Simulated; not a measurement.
**Polarisability and absorbance of two-dimensional MgH2O2**

Aim: how much light one layer of MgH2O2 absorbs, and at which energies.

Program: an electronic-structure code. Level of theory: DFT, PBE, plane-wave PAW, default files, scalar-relativistic, independent-particle optical response without local fields. Results are calculated unless marked as measured.

### Step 1. Set-up

The cell holds 5 atoms: 1 Mg, 2 O and 2 H. Its edges and angles: a = 3.148 Å, b = 3.148 Å, c = 31.754 Å, α = 90.0°, β = 90.0°, γ = 60.0°. It derives from MgH2O2. One layer cut from layered MgH2O2. Vacuum lies along c. The height across the vacuum is the one that the program set for its solve, not the one typed.

### Step 2. Relaxation

Spectra hang on bond lengths, so the cell is first brought to its minimum.

This step: DFT, PBE, plane-wave PAW, default files, scalar-relativistic, relaxation.

Contents of input.yaml:

```yaml
crystal:
  lattice:
    - [3.148, 0.0, 0.0]
    - [1.574, 2.72624797, 0.0]
    - [0.0, 0.0, 19.9770838]
  atoms:
    - { symbol: Mg, position: [0.3333, 0.3333, 0.5] }
    - { symbol: O, position: [0.0, 0.0, 0.55231831] }
    - { symbol: O, position: [0.6666, 0.6666, 0.44768169] }
    - { symbol: H, position: [0.9717, 0.9717, 0.59954115] }
    - { symbol: H, position: [0.6949, 0.6949, 0.40045885] }
  periodic: [true, true, false]
kpoints:
  mp_grid: { grid: [10, 10, 1] }
scf:
  occupations: { method: fermi_dirac, width: 0.05 }
hamiltonian:
  xc: pbe
  pseudopotentials: { kind: paw }
output:
  forces: true
  stress: true
relax:
  f_tol: 0.02
  max_steps: 50
  cell: {}
```

Command:

```console
dft run input.yaml --threads 4 --pin off --max-ram 8192MiB --backend cpu --events-out ev --progress --plain --runs-dir out
```

Numbers of over 12 decimals in the logs are rounded to 6 here.

The program printed:

```text
Warning: crystal.periodic: the lattice vector that does not repeat stood 0.000° off the slab's normal, 19.977 Å along it as the deck builds it. The run solves the slab on a vector along the normal, 31.754 Å long, with every atom where it was (on the deck's vector they left 16.00 Å outside them, and the widest stretch free of ions among them is 1.05 Å). A fractional position that the run reports is one of the run's ce [...]
crystal.periodic: the lattice vector that does not repeat stood 0.000° off the slab's normal, 19.977 Å along it as the deck builds it. The run solves the slab on a vector along the normal, 31.754 Å long, with every atom where it was (on the deck's vector they left 16.00 Å outside them, and the widest stretch free of ions among them is 1.05 Å). A fractional position that the run reports is one of the run's cell, which [...]
Engine: dft, aarch64-unknown-linux-gnu
Pseudopotentials: kind: paw
Pseudopotential: Mg, paw, valence charge 10, recommended cutoff 420 eV (normal), Mg.paw
Pseudopotential: O, paw, valence charge 6, recommended cutoff 420 eV (normal), O.paw
Pseudopotential: H, paw, valence charge 1, recommended cutoff 420 eV (normal), H.paw
Functional definition: PBE
  parameter kappa = 0.804
  parameter beta = 0.066725
  exchange = pbe_x(kappa = kappa, mu = beta*pi^2/3)
  correlation = pbe_c(beta = beta)
Crystal: 5 atoms, lattice volume = 272.522 Å³
Basis set: ecut = 420 eV, 5279 PW (Γ), exchange–correlation on 48×48×432 points (8 copies of the dense FFT grid, shifted against one another)
Bands: 17, of which v1, the nominal top of the filled ones, is band 12 counted from 1 (11 counted from 0)
Symmetry: 4 space group operations
Space group: C2/m (ITA 12), of the structure as read, at distance tolerance 6.5e-5 Å
k-points: 31 of 100
Non-local potential: Mg, projectors of the file, l = 0: 3, l = 1: 2, l = 2: 1
Non-local potential: O, projectors of the file, l = 0: 2, l = 1: 2, l = 2: 1
Non-local potential: H, projectors of the file, l = 0: 2, l = 1: 1
PAW form: soft (Blöchl's): semilocal exchange-correlation on the pseudo side does not see the compensation charge
PAW one-centre angular grid: Mg, 110 points (default); XC on 64 Gauss nodes
PAW one-centre angular grid: O, 110 points (default); XC on 64 Gauss nodes
PAW one-centre angular grid: H, 110 points (default); XC on 64 Gauss nodes
Initial density: superposition of atomic densities (neutral atoms: chi_scale 0, normalization atom), corrected by the library's trained network
Initial wavefunctions: pseudopotential atomic-orbital guess
Functional: x = pbe(κ = 0.804, μ = 0.219515), c = pbe(β = 0.066725)
SCF iter   1: F=—  HF=-3093.988626 eV  |F-HF|=—  |Δ(HF+E_count)|=         —  Δρ=6.46e-4  dr2=3.22e-3  ethr=1.77e-3  ⟨swp⟩=6.0  Hψ=2946  notcnv=0
preconditioner: auto → Resta (q_TF=auto, 1.820 Å⁻¹)  ε∞=1.4  [insulator: Δε(μ)=3.448 eV  Ē_g=13.436 eV  σ=0.050 eV  W_gap=1.00  n_scr=18 (ndim 8)  ℏωp=9.0 eV  f_vac=0.813  D(μ)=0.00/eV (n_scr^D=0)  ε∞_Penn≈1.4  vacuum switching on, ρ_ref=1.3e-2 e/Å³]
SCF iter   2: F=—  HF=-3093.989221 eV  |F-HF|=—  |Δ(HF+E_count)|=   5.95e-4  Δρ=4.89e-4  dr2=9.50e-4  ethr=1.34e-5  ⟨swp⟩=3.6  Hψ=1357  notcnv=0  defer=27
SCF iter   3: F=—  HF=-3093.989199 eV  |F-HF|=—  |Δ(HF+E_count)|=   2.26e-5  Δρ=4.37e-4  dr2=4.60e-4  ethr=3.96e-6  ⟨swp⟩=2.0  Hψ=824  notcnv=0  defer=27
SCF iter   4: F=—  HF=-3093.989102 eV  |F-HF|=—  |Δ(HF+E_count)|=   9.72e-5  Δρ=5.46e-5  dr2=4.58e-6  ethr=1.92e-6  ⟨swp⟩=2.0  Hψ=806  notcnv=0  defer=27
SCF iter   5: F=—  HF=-3093.989141 eV  |F-HF|=—  |Δ(HF+E_count)|=   3.88e-5  Δρ=1.48e-5  dr2=3.69e-7  ethr=1.91e-8  ⟨swp⟩=2.0  Hψ=872  notcnv=0  defer=31
SCF iter   6: F=-3093.989141 eV  HF=-3093.989141 eV  |F-HF|=5.88e-8  |Δ(HF+E_count)|=   7.44e-7  Δρ=2.68e-6  dr2=3.24e-8  ethr=4.17e-10  ⟨swp⟩=5.7  Hψ=1869  notcnv=0
SCF 1 converged in 6 iterations: F = -3093.989141 eV  dr2 = 3.24e-8
  greatest PAW one-centre occupation: 1.000 electrons in one spin orbital (limit 2), on the Mg atom at site 0 (counted from 0), in its partial waves of l = 0
relax step   1: F+E_penalty+E_count = -3093.98914139 eV  Δ(F+E_penalty+E_count) = +0.000e0 eV  max|allowed force component| = 4.023e-1 eV/Å  Δτ_max = 0.0000 Å  P = +0.970 N/m  Ω = 272.522 Å³  fix = [c, alpha, beta]  reactions: c +0.000 N/m; alpha +0.000, beta +0.000 N/m/rad  (6 SCF iters, dr2 threshold 1.00e-7 eV, accepted)
Crystal: 5 atoms, lattice volume = 275.265 Å³
Basis set: ecut = 420 eV, 5327 PW (Γ), exchange–correlation on 48×48×432 points (8 copies of the dense FFT grid, shifted against one another)
Initial density: handed on by an earlier stage of this run
Initial wavefunctions: those handed on with the density
iter 1 solved again at ethr=2.37e-5 eV; its pass at ethr=3.10e-3 eV (dr2=5.70e-3 eV) is discarded
SCF iter   1: F=—  HF=-3093.999772 eV  |F-HF|=—  |Δ(HF+E_count)|=         —  Δρ=2.19e-3  dr2=5.64e-3  ethr=2.37e-5  ⟨swp⟩=2.0  Hψ=2982  notcnv=0
preconditioner: auto → Resta (q_TF=auto, 1.817 Å⁻¹)  ε∞=1.5  [insulator: Δε(μ)=3.328 eV  Ē_g=13.179 eV  σ=0.050 eV  W_gap=1.00  n_scr=18 (ndim 8)  ℏωp=9.0 eV  f_vac=0.815  D(μ)=0.00/eV (n_scr^D=0)  ε∞_Penn≈1.5  vacuum switching on, ρ_ref=1.3e-2 e/Å³]
SCF iter   2: F=—  HF=-3093.999306 eV  |F-HF|=—  |Δ(HF+E_count)|=   4.66e-4  Δρ=1.02e-3  dr2=8.67e-4  ethr=2.35e-5  ⟨swp⟩=2.2  Hψ=764  notcnv=0
SCF iter   3: F=—  HF=-3093.999516 eV  |F-HF|=—  |Δ(HF+E_count)|=   2.11e-4  Δρ=4.50e-4  dr2=2.39e-4  ethr=3.61e-6  ⟨swp⟩=2.0  Hψ=779  notcnv=0
SCF iter   4: F=—  HF=-3093.999591 eV  |F-HF|=—  |Δ(HF+E_count)|=   7.43e-5  Δρ=1.07e-4  dr2=1.36e-5  ethr=9.95e-7  ⟨swp⟩=2.0  Hψ=738  notcnv=0
SCF iter   5: F=-3093.999597 eV  HF=-3093.999596 eV  |F-HF|=2.87e-7  |Δ(HF+E_count)|=   5.66e-6  Δρ=1.52e-5  dr2=3.90e-7  ethr=2.08e-9  ⟨swp⟩=3.8  Hψ=2335  notcnv=0
SCF 2 converged in 5 iterations: F = -3093.999597 eV  dr2 = 3.90e-7
relax step   2: F+E_penalty+E_count = -3093.99959672 eV  Δ(F+E_penalty+E_count) = -1.046e-2 eV  max|allowed force component| = 1.009e-1 eV/Å  Δτ_max = 0.0355 Å  P = +0.553 N/m  Ω = 275.265 Å³  energy of the carried Pulay correction = -2.087e-3 eV  fix = [c, alpha, beta]  reactions: c +0.000 N/m; alpha -0.000, beta -0.000 N/m/rad  (5 SCF iters, dr2 threshold 5.00e-7 eV, accepted)
Crystal: 5 atoms, lattice volume = 279.400 Å³
Basis set: ecut = 420 eV, 5507 PW (Γ), exchange–correlation on 48×48×432 points (8 copies of the dense FFT grid, shifted against one another)
iter 1 solved again at ethr=7.18e-5 eV; its pass at ethr=3.10e-3 eV (dr2=1.72e-2 eV) is discarded
SCF iter   1: F=—  HF=-3093.999824 eV  |F-HF|=—  |Δ(HF+E_count)|=         —  Δρ=4.19e-3  dr2=1.69e-2  ethr=7.18e-5  ⟨swp⟩=2.1  Hψ=3284  notcnv=0
preconditioner: auto → Resta (q_TF=auto, 1.812 Å⁻¹)  ε∞=1.5  [insulator: Δε(μ)=3.223 eV  Ē_g=13.003 eV  σ=0.050 eV  W_gap=1.00  n_scr=18 (ndim 8)  ℏωp=8.9 eV  f_vac=0.814  D(μ)=0.00/eV (n_scr^D=0)  ε∞_Penn≈1.5  vacuum switching on, ρ_ref=1.2e-2 e/Å³]
SCF iter   2: F=—  HF=-3094.002544 eV  |F-HF|=—  |Δ(HF+E_count)|=   2.72e-3  Δρ=2.13e-3  dr2=3.71e-3  ethr=7.03e-5  ⟨swp⟩=2.0  Hψ=830  notcnv=0
SCF iter   3: F=—  HF=-3094.003870 eV  |F-HF|=—  |Δ(HF+E_count)|=   1.33e-3  Δρ=9.69e-4  dr2=9.35e-4  ethr=1.55e-5  ⟨swp⟩=2.1  Hψ=727  notcnv=0
SCF iter   4: F=—  HF=-3094.004298 eV  |F-HF|=—  |Δ(HF+E_count)|=   4.28e-4  Δρ=6.63e-5  dr2=8.50e-6  ethr=3.89e-6  ⟨swp⟩=2.1  Hψ=748  notcnv=0
SCF iter   5: F=—  HF=-3094.004329 eV  |F-HF|=—  |Δ(HF+E_count)|=   3.11e-5  Δρ=1.06e-5  dr2=3.14e-7  ethr=2.08e-9  ⟨swp⟩=4.2  Hψ=2346  notcnv=0
SCF iter   6: F=-3094.004329 eV  HF=-3094.004329 eV  |F-HF|=5.78e-9  |Δ(HF+E_count)|=   5.73e-8  Δρ=2.59e-6  dr2=1.58e-8  ethr=1.31e-9  ⟨swp⟩=3.0  Hψ=1896  notcnv=0
SCF 3 converged in 6 iterations: F = -3094.004329 eV  dr2 = 1.58e-8
relax step   3: F+E_penalty+E_count = -3094.00432886 eV  Δ(F+E_penalty+E_count) = -4.732e-3 eV  max|allowed force component| = 2.840e-1 eV/Å  Δτ_max = 0.0868 Å  P = -0.235 N/m  Ω = 279.400 Å³  energy of the carried Pulay correction = -5.192e-3 eV  fix = [c, alpha, beta]  reactions: c -0.000 N/m; alpha +0.000, beta +0.000 N/m/rad  (6 SCF iters, dr2 threshold 5.00e-7 eV, accepted)
[...]
relax step   4: F+E_penalty+E_count = -3094.00248194 eV  Δ(F+E_penalty+E_count) = +1.847e-3 eV  max|allowed force component| = 3.971e-1 eV/Å  Δτ_max = 0.0387 Å  P = -0.405 N/m  Ω = 280.942 Å³  energy of the carried Pulay correction = -6.338e-3 eV  fix = [c, alpha, beta]  (6 SCF iters, dr2 threshold 5.00e-7 eV, rejected (line search))
[...]
relax step   5: F+E_penalty+E_count = -3094.00855582 eV  Δ(F+E_penalty+E_count) = -4.227e-3 eV  max|allowed force component| = 3.549e-2 eV/Å  Δτ_max = 0.0189 Å  P = -0.159 N/m  Ω = 279.110 Å³  energy of the carried Pulay correction = -4.976e-3 eV  fix = [c, alpha, beta]  reactions: c -0.000 N/m; alpha +0.000, beta +0.000 N/m/rad  (8 SCF iters, accepted)
[...]
relax step   6: F+E_penalty+E_count = -3094.00962786 eV  Δ(F+E_penalty+E_count) = -1.072e-3 eV  max|allowed force component| = 1.433e-3 eV/Å  Δτ_max = 0.0129 Å  P = -0.016 N/m  Ω = 278.429 Å³  energy of the carried Pulay correction = -4.467e-3 eV  fix = [c, alpha, beta]  reactions: c -0.000 N/m; alpha +0.000, beta +0.000 N/m/rad  (5 SCF iters, dr2 threshold 1.15e-7 eV, accepted)
[...]
relax step   7: F+E_penalty+E_count = -3094.01469052 eV  Δ(F+E_penalty+E_count) = -5.063e-3 eV  max|allowed force component| = 1.502e-3 eV/Å  Δτ_max = 0.0000 Å  P = +0.092 N/m  Ω = 278.429 Å³  fix = [c, alpha, beta]  reactions: c +0.000 N/m; alpha -0.000, beta -0.000 N/m/rad  stress off target by 1.17e-1 N/m on what of the cell is left free  SCF on the basis re-selected at this cell (its energy is not comparable with the rows above)  (6 SCF iters)
[...]
relax step   8: F+E_penalty+E_count = -3094.01439998 eV  Δ(F+E_penalty+E_count) = +2.905e-4 eV  max|allowed force component| = 8.419e-4 eV/Å  Δτ_max = 0.0024 Å  P = +0.012 N/m  Ω = 278.897 Å³  energy of the carried Pulay correction = -3.500e-4 eV  fix = [c, alpha, beta]  reactions: c +0.000 N/m; alpha -0.000, beta -0.000 N/m/rad  (5 SCF iters, dr2 threshold 1.74e-8 eV, accepted)
iter 1 solved again at ethr=1.09e-7 eV; its pass at ethr=3.10e-3 eV (dr2=2.63e-5 eV) is discarded
SCF iter   1: F=—  HF=-3094.014526 eV  |F-HF|=—  |Δ(HF+E_count)|=         —  Δρ=1.87e-5  dr2=4.32e-8  ethr=1.09e-7  ⟨swp⟩=4.6  Hψ=4652  notcnv=0
preconditioner: auto → Resta (q_TF=auto, 1.813 Å⁻¹)  ε∞=1.5  [insulator: Δε(μ)=3.363 eV  Ē_g=13.105 eV  σ=0.050 eV  W_gap=1.00  n_scr=18 (ndim 8)  ℏωp=8.9 eV  f_vac=0.814  D(μ)=0.00/eV (n_scr^D=0)  ε∞_Penn≈1.5  vacuum switching on, ρ_ref=1.2e-2 e/Å³]
SCF iter   2: F=—  HF=-3094.014697 eV  |F-HF|=—  |Δ(HF+E_count)|=   1.71e-4  Δρ=9.37e-6  dr2=1.63e-8  ethr=1.80e-10  ⟨swp⟩=3.0  Hψ=1072  notcnv=0
SCF iter   3: F=—  HF=-3094.014763 eV  |F-HF|=—  |Δ(HF+E_count)|=   6.60e-5  Δρ=4.05e-6  dr2=2.60e-9  ethr=6.79e-11  ⟨swp⟩=2.2  Hψ=773  notcnv=0
SCF iter   4: F=—  HF=-3094.014792 eV  |F-HF|=—  |Δ(HF+E_count)|=   2.89e-5  Δρ=2.16e-7  dr2=8.87e-11  ethr=1.08e-11  ⟨swp⟩=2.3  Hψ=956  notcnv=0
SCF iter   5: F=-3094.014792 eV  HF=-3094.014792 eV  |F-HF|=2.70e-8  |Δ(HF+E_count)|=   1.62e-7  Δρ=5.90e-8  dr2=9.61e-12  ethr=1.00e-12  ⟨swp⟩=7.2  Hψ=2494  notcnv=0
SCF 9 converged in 5 iterations: F = -3094.014792 eV  dr2 = 9.61e-12
relax step   9: F+E_penalty+E_count = -3094.01479179 eV  Δ(F+E_penalty+E_count) = -3.918e-4 eV  max|allowed force component| = 8.400e-4 eV/Å  Δτ_max = 0.0000 Å  P = +0.015 N/m  Ω = 278.897 Å³  fix = [c, alpha, beta]  reactions: c +0.000 N/m; alpha -0.000, beta -0.000 N/m/rad  stress off target by 2.14e-2 N/m on what of the cell is left free  SCF on the basis re-selected at this cell (its energy is not comparable with the rows above)  (5 SCF iters)
basis re-selected at this cell: Δ(F+E_penalty+E_count) = -3.918e-4 eV, ΔP = +0.003 N/m vs the last step (what re-selecting the basis moved, of the pressure what is left beyond the Pulay correction that the steps carried, after the strain that the cell walked since its last selection, with what the two solves' SCF thresholds leave and, on support functions, any second-order correction that the steps lacked; it is no m [...]
SCF converged after 5 iterations
Free energy (F): -3094.014792 eV
Harris-Foulkes:  -3094.014792 eV  (|F-HF|=2.70e-8)
Internal energy: -3094.014792 eV  (E = F + TS)
E sigma→0 (E₀):  -3094.014792 eV
Fermi energy:    -2.843783 eV
--- Per-component energies (eV) ---
  E_band       = -583.599296
  E_kinetic    = 458.059056
  E_local      = -42609.322644  (includes V_loc(G=0)·N_el)
  E_nonlocal   = 194.723859
  E_hartree    = 20862.270167
  E_xc         = -195.540533
  E_vxc        = -250.117272  (∫ρ·V_xc dr)
  E_paw        = -610.474185  (= ΣΔE_a)
  E_vpaw       = -101.485469  (= ΣTr[D̂ρ^β])
  E_aug_tail   = 0.002479  (compensation charges beyond the density's cutoff)
  E_ewald      = 18806.267009
  E_smearing   = -0.000000  (= −TS)
  E_closure    = -0.000000  (closes the sum)
  Σ components = -3094.014792   (vs F -3094.014792, Δ=0.00e0)
--- Forces (eV/Å), atoms counted from 1 ---
  atom   1  Mg    -0.00000000     0.00000000    -0.00000000
  atom   2  O     -0.00009225    -0.00005326     0.00083998
  atom   3  O      0.00009225     0.00005326    -0.00083998
  atom   4  H      0.00017670     0.00010202    -0.00040908
  atom   5  H     -0.00017670    -0.00010202     0.00040908
  max |Σ_I F_I| component: 5.42e-20 eV/Å
--- 2D stress c σ (N/m, compression-positive) ---
        0.012163      -0.005326      -0.000000
       -0.005326       0.018314       0.000000
       -0.000000       0.000000       0.000000
  P = ½ c Tr σ = 0.0152 N/m
--- Relaxed structure (7 steps of the walk, 6 accepted, 2 SCFs on fresh bases) ---
  F+E_penalty+E_count = -3094.01479179 eV   max|allowed force component| = 8.400e-4 eV/Å   (the final SCF, on the basis selected at the relaxed cell)
  cell:  # Å, volume = 278.8966 Å³
    - [3.184808, 0.000346175, 0]
    - [1.592704, 2.757951, 0]
    - [0, 0, 31.754168]
  atoms:
    - { symbol: Mg, position: [0.333300, 0.333300, 0.314558] }
    - { symbol: O, position: [-1.849330465766995e-5, -1.8493304657670504e-5, 0.347137] }
    - { symbol: O, position: [0.666618, 0.666618, 0.281980] }
    - { symbol: H, position: [0.999901, 0.999901, 0.377492] }
    - { symbol: H, position: [0.666699, 0.666699, 0.251625] }
```

Wall time 12 s (4 threads of Arm Neoverse V2, shared host); peak memory 0.58 GiB; 43 s of CPU time.

With the open boundary the program solves in a cell lengthened to 31.8 Å along the normal; volumes below are of that cell.

Relaxation path:

| step | energy less that of the first step (eV) | largest force component (eV/Å) | volume (Å³) |
| --- | --- | --- | --- |
| 1 | 0.0000 | 0.4023 | 272.52 |
| 2 | -0.0105 | 0.1009 | 275.27 |
| 3 | -0.0152 | 0.2840 | 279.40 |
| 4 | -0.0133 | 0.3971 | 280.94 |
| 5 | -0.0194 | 0.0355 | 279.11 |
| 6 | -0.0205 | 0.0014 | 278.43 |
| 7* | -0.0255 | 0.0015 | 278.43 |
| 8 | -0.0253 | 0.0008 | 278.90 |
| 9* | -0.0257 | 0.0008 | 278.90 |

Relaxation steps marked * repeat the geometry before them on a plane-wave basis chosen anew for their cell, so energy and pressure can jump there. Relaxation step 4 was tried and not accepted.

Forces are held to the 4 operations that the run works with; a distortion that breaks them can't arise in this run.

```
cell as run  before  after  change
      a (Å)   3.148  3.185  +1.2 %
      b (Å)   3.148  3.185  +1.2 %
      γ (°)   60.00  59.99  -0.0 %
```

The atoms that moved most (Å, along periodic axes as changes of fractional coordinates times the final cell, across vacuum about the mean position):

```
atom      dx      dy      dz  length
  H4   0.135   0.078   0.010   0.156
  H5  -0.135  -0.078  -0.010   0.156
  O3   0.000   0.000   0.011   0.011
  O2   0.000   0.000  -0.011   0.011
```

Final coordinates:

```xyz
5
Lattice="3.1848 0.0003 0.0000 1.5927 2.7580 0.0000 0.0000 0.0000 31.7542" Properties=species:S:1:pos:R:3
Mg    1.5923    0.9193    9.9885
O    -0.0001   -0.0001   11.0230
O     3.1848    1.8387    8.9540
H     4.7770    2.7580   11.9869
H     3.1852    1.8390    7.9901
```

The relaxation ends with a largest force component of 8.4e-4 eV/Å.

(Part 1 of 2 ends here.)

[Logs are printed without paths, hosts, clocks, repeated set-up lines and the standing remarks that a program may print on its own settings, such as how far it seeks lower states.]

[Hosts, paths, dates, database ids (printed as entryN), source tags and the programs' standing remarks are cut or masked in the printed files.]
